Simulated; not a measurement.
# Preparing SnS2 (P-3m1) as a host crystal

Aim: the runs on the perfect crystal SnS2 (P-3m1) that a defect calculation needs first.

Calculated with an electronic-structure code; plane-wave PAW DFT, PBEsol; relaxation of the host's cell and atoms, in the first sound run; inputs show where later runs differ.

This is a report of a sequence of runs, with most program output left out.

In doubt: the program warns that the response may not be converged on this k-mesh (step 3), which bears on dielectric and field responses.

### 1. Starting point

The structure is trigonal, space group P-3m1 (No. 164). Conventional cell: a = 3.674 Å, b = 3.674 Å, c = 6.229 Å, α = 90.00°, β = 90.00°, γ = 120.00°. Nearest to Sn lie 6 S at 2.58 Å. Nearest to S lie 3 Sn at 2.58 Å. Farther neighbours and most contacts between anions are not listed.

### 2. Host cell relaxation

Lattice and positions are set free, within the symmetry that the program keeps.

Contents of cell/input.yaml:

```yaml
crystal:
  lattice:
    - [3.6743056, 0.0, 0.0]
    - [-1.8371528, 3.182042, 0.0]
    - [0.0, 0.0, 6.2288318]
  atoms:
    - { symbol: Sn, position: [0.0, 0.0, 0.0] }
    - { symbol: S, position: [0.33333333, 0.66666667, 0.23465347] }
    - { symbol: S, position: [0.66666667, 0.33333333, 0.76534653] }
basis:
  ecutwfc: 420
  xc_grid: 2
hamiltonian:
  xc: pbesol
kpoints:
  mp_grid: { grid: [9, 9, 5] }
scf:
  occupations: { method: fixed }
  max_iter: 100
relax:
  f_tol: 0.005
  max_steps: 60
  cell: {}
output:
  forces: true
  stress: true
checkpoint:
  write: "../cell.run"
  compress: false
  write_wavefunctions: false
  write_every: 100000
```

Launch:

```console
dft run input.yaml --threads 32 --pin off --max-ram 84787MiB --backend cpu --events-out ev --progress --plain --runs-dir out
```

It took 2.7 s on 32 threads of Arm Neoverse V2, shared host; peak memory 0.12 GiB; 35 s of CPU time.

Step by step:

```tsv
step	energy less that of the first step (eV)	largest force component (eV/Å)	pressure (GPa)	volume (Å³)
1	0.0000	0.0511	-0.56	72.83
2	0.0060	0.2337	-0.03	70.09
3	-0.0045	0.0247	0.09	71.26
4	-0.0049	0.0047	-0.02	70.99
5	-0.0054	0.0190	-0.07	70.40
6	-0.0055	0.0002	0.00	70.21
7*	-0.0049	0.0006	0.00	70.21
```

Relaxation steps marked * repeat the geometry before them on a plane-wave basis chosen anew for their cell, so energy and pressure can jump there. Relaxation step 2 was tried and not accepted.

The run keeps the 12 symmetry operations that it works with, so distortions that break them were not tested.

```tsv
conventional cell, symmetrised	before	after	change
a (Å)	3.674	3.651	-0.6 %
b (Å)	3.674	3.651	-0.6 %
c (Å)	6.229	6.083	-2.3 %
volume (Å³/atom)	24.28	23.40	-3.6 %
```

The atoms that moved most (Å, as changes of fractional coordinates times the final cell):

```tsv
atom	dx	dy	dz	length
S3	0.000	0.000	-0.047	0.047
S2	0.000	0.000	0.047	0.047
```

Final coordinates:

```xyz
3
Lattice="3.6507 0.0000 0.0000 -1.8254 3.1616 0.0000 0.0000 0.0000 6.0829" Properties=species:S:1:pos:R:3 pbc="T T T"
Sn    0.0000    0.0000    0.0000
S     0.0000    2.1078    1.4741
S     1.8254    1.0539    4.6088
```

Numbers from this step:

| Property | Result |
| --- | --- |
| pressure | -0.004596 GPa |

The relaxation ends with a largest force component of 5.9e-4 eV/Å and a pressure of 0.00 GPa.

### 3. Dielectric tensors of the host

The response to a uniform electric field gives the electronic dielectric tensor.

This step: plane-wave PAW DFPT, PBEsol; dielectric tensors, Born charges and zone-centre modes of the host.

Contents of eps/input.yaml:

```yaml
crystal:
  lattice:
    - [3.6507318007, 0.0, 0.0]
    - [-1.8253659004, 3.1616264818, 0.0]
    - [0.0, 0.0, 6.0829001028]
  atoms:
    - { symbol: Sn, position: [0.0, 0.0, 0.0] }
    - { symbol: S, position: [0.3333333333, 0.6666666667, 0.2423328272] }
    - { symbol: S, position: [0.6666666667, 0.3333333333, 0.7576671728] }
basis:
  ecutwfc: 420
hamiltonian:
  xc: pbesol
kpoints:
  mp_grid: { grid: [8, 8, 4] }
scf:
  occupations: { method: fixed }
  max_iter: 100
phonons:
  method: dfpt
  dielectric: true
  rigid_motions: translations
```

The job ended after 13 s (32 threads; peak memory 0.53 GiB).

Electronic dielectric tensor:

```
8.38 0.00 0.00
0.00 8.38 0.00
0.00 0.00 5.49
```

Static dielectric tensor:

```
18.06  0.00  0.00
 0.00 18.06  0.00
 0.00  0.00  5.88
```

The principal values of the electronic dielectric tensor are 5.49, 8.38 and 8.38. The principal values of the static dielectric tensor are 5.88, 18.06 and 18.06.

### 4. Defect free supercell relaxed in its symmetry

This cell, the one that will hold the defects, is built from the relaxed host. Its coarser k-points can move the atoms a little, so it is relaxed from the symmetric sites, as the reference for the test of stability.

This step: plane-wave PAW DFT, PBEsol; relaxation of the defect-free supercell in its symmetry.

System of this step: SnS2 (P-3m1). The cell holds 225 atoms: 75 Sn and 150 S. Its edges and angles: a = 18.254 Å, b = 18.254 Å, c = 18.249 Å, α = 90.0°, β = 90.0°, γ = 120.0°.

Contents of pristine.symmetric/input.yaml:

```yaml
crystal:
  lattice:
    - [18.2536590037, 0.0, 0.0]
    - [-9.1268295018, 15.8081324092, 0.0]
    - [0.0, 0.0, 18.2487003085]
  atoms:
    - { symbol: Sn, position: [0.0, 0.0, 0.0] }
    - { symbol: S, position: [0.0666666667, 0.1333333333, 0.0807776091] }
    - { symbol: S, position: [0.1333333333, 0.0666666667, 0.2525557243] }
    - { symbol: Sn, position: [0.0, 0.0, 0.3333333333] }
    - { symbol: S, position: [0.0666666667, 0.1333333333, 0.4141109424] }
    - { symbol: S, position: [0.1333333333, 0.0666666667, 0.5858890576] }
    - { symbol: Sn, position: [0.0, 0.0, 0.6666666667] }
    - { symbol: S, position: [0.0666666667, 0.1333333333, 0.7474442757] }
    - { symbol: S, position: [0.1333333333, 0.0666666667, 0.9192223909] }
    - { symbol: Sn, position: [0.0, 0.2, 0.0] }
    - { symbol: S, position: [0.0666666667, 0.3333333333, 0.0807776091] }
    - { symbol: S, position: [0.1333333333, 0.2666666667, 0.2525557243] }
    - { symbol: Sn, position: [0.0, 0.2, 0.3333333333] }
    - { symbol: S, position: [0.0666666667, 0.3333333333, 0.4141109424] }
    - { symbol: S, position: [0.1333333333, 0.2666666667, 0.5858890576] }
    - { symbol: Sn, position: [0.0, 0.2, 0.6666666667] }
    - { symbol: S, position: [0.0666666667, 0.3333333333, 0.7474442757] }
    - { symbol: S, position: [0.1333333333, 0.2666666667, 0.9192223909] }
    - { symbol: Sn, position: [0.0, 0.4, 0.0] }
    - { symbol: S, position: [0.0666666667, 0.5333333333, 0.0807776091] }
    - { symbol: S, position: [0.1333333333, 0.4666666667, 0.2525557243] }
    - { symbol: Sn, position: [0.0, 0.4, 0.3333333333] }
    - { symbol: S, position: [0.0666666667, 0.5333333333, 0.4141109424] }
    - { symbol: S, position: [0.1333333333, 0.4666666667, 0.5858890576] }
    - { symbol: Sn, position: [0.0, 0.4, 0.6666666667] }
    - { symbol: S, position: [0.0666666667, 0.5333333333, 0.7474442757] }
    - { symbol: S, position: [0.1333333333, 0.4666666667, 0.9192223909] }
    - { symbol: Sn, position: [0.0, 0.6, 0.0] }
    - { symbol: S, position: [0.0666666667, 0.7333333333, 0.0807776091] }
    - { symbol: S, position: [0.1333333333, 0.6666666667, 0.2525557243] }
[... 189 atom lines left out ...]
    - { symbol: Sn, position: [0.8, 0.8, 0.3333333333] }
    - { symbol: S, position: [0.8666666667, 0.9333333333, 0.4141109424] }
    - { symbol: S, position: [0.9333333333, 0.8666666667, 0.5858890576] }
    - { symbol: Sn, position: [0.8, 0.8, 0.6666666667] }
    - { symbol: S, position: [0.8666666667, 0.9333333333, 0.7474442757] }
    - { symbol: S, position: [0.9333333333, 0.8666666667, 0.9192223909] }
basis:
  ecutwfc: 420
  xc_grid: 2
hamiltonian:
  xc: pbesol
kpoints:
  mp_grid: { grid: [1, 1, 1] }
scf:
  occupations: { method: fermi_dirac, width: 0.01 }
  max_iter: 100
  lower_state_search: "off"
output:
  forces: true
relax:
  f_tol: 0.015
  max_steps: 60
  escape_saddle: false
checkpoint:
  write: "../pristine.symmetric.run"
  compress: false
  write_wavefunctions: false
  write_every: 100000
```

Launch:

```console
dft run input.yaml --threads 32 --pin off --max-ram 84787MiB --backend cuda --events-out ev --progress --plain --runs-dir out --max-vram 78GiB
```

It took 6 s on 1 × NVIDIA GB200 with 32 threads; peak memory 1.5 GiB.

Hardly anything moved in the relaxation; the energy changed by under 0.2 meV an atom.

### 5. Defect free supercell relaxed from displaced atoms

This step: plane-wave PAW DFT, PBEsol; relaxation of the defect-free supercell from random displacements, a test of the host's stability.

pristine.rattled/input.yaml, as its differences from pristine.symmetric/input.yaml of step 4:

```diff
@@ -58,6 +58,6 @@
   f_tol: 0.015
-  max_steps: 60
-  escape_saddle: false
+  max_steps: 120
+  random_displacement: { amplitude: 0.06, seed: 69 }
 checkpoint:
-  write: "../pristine.symmetric.run"
+  write: "../pristine.rattled.run"
   compress: false
```

Run time: 15 s. Hardware: 1 × NVIDIA GB200 with 32 threads; peak memory 1.4 GiB; 49 s of CPU time.

Step by step:

```tsv
step	energy less that of the first step (eV)	largest force component (eV/Å)
1	0.0000	1.2608
2	-1.0378	0.8234
3	-3.2662	0.0997
4	-3.3271	0.0080
5	-3.3271	0.0080
6	-3.3403	0.0150
7	-3.3419	0.0084
8	-3.3419	0.0084
```

The relaxation ends 15 meV an atom lower than the displaced start, with a largest force component of 0.0084 eV/Å.

### 6. Outcome

- primitive cell vectors, lengths: 3.651, 3.651, 6.083 Å
- electronic dielectric constant: principal values (5.49, 8.38, 8.38)
- static dielectric constant: principal values (5.88, 18.06, 18.06)
- gap on the k-mesh of the response run (PBEsol): 1.48 eV
- supercell relaxed in its symmetry less the displaced and relaxed one: 0.000 eV

In words: Step 5: The energy fell by 3.342 eV from the randomly displaced start; against the sites as typed, Sn7 ends farthest off, by 0.01 Å, once the mean shift is taken out. The displaced cell ends within 0.01 eV of the symmetric one relaxed in its symmetry, so no lower structure shows in this supercell. The k-mesh can miss the band edges, so this gap is an upper bound at this level. All at zero temperature.

[Logs are printed without paths, hosts, clocks, repeated set-up lines and the standing remarks that a program may print on its own settings, such as how far it seeks lower states.]

[Hosts, paths, dates, database ids (printed as entryN), source tags and the programs' standing remarks are cut or masked in the printed files.]

[Runs of the host that timed out are not shown.]

[For some hosts the program warned that the k-mesh of the response run may be too coarse for force constants and the static dielectric constant; such warnings are not always shown.]
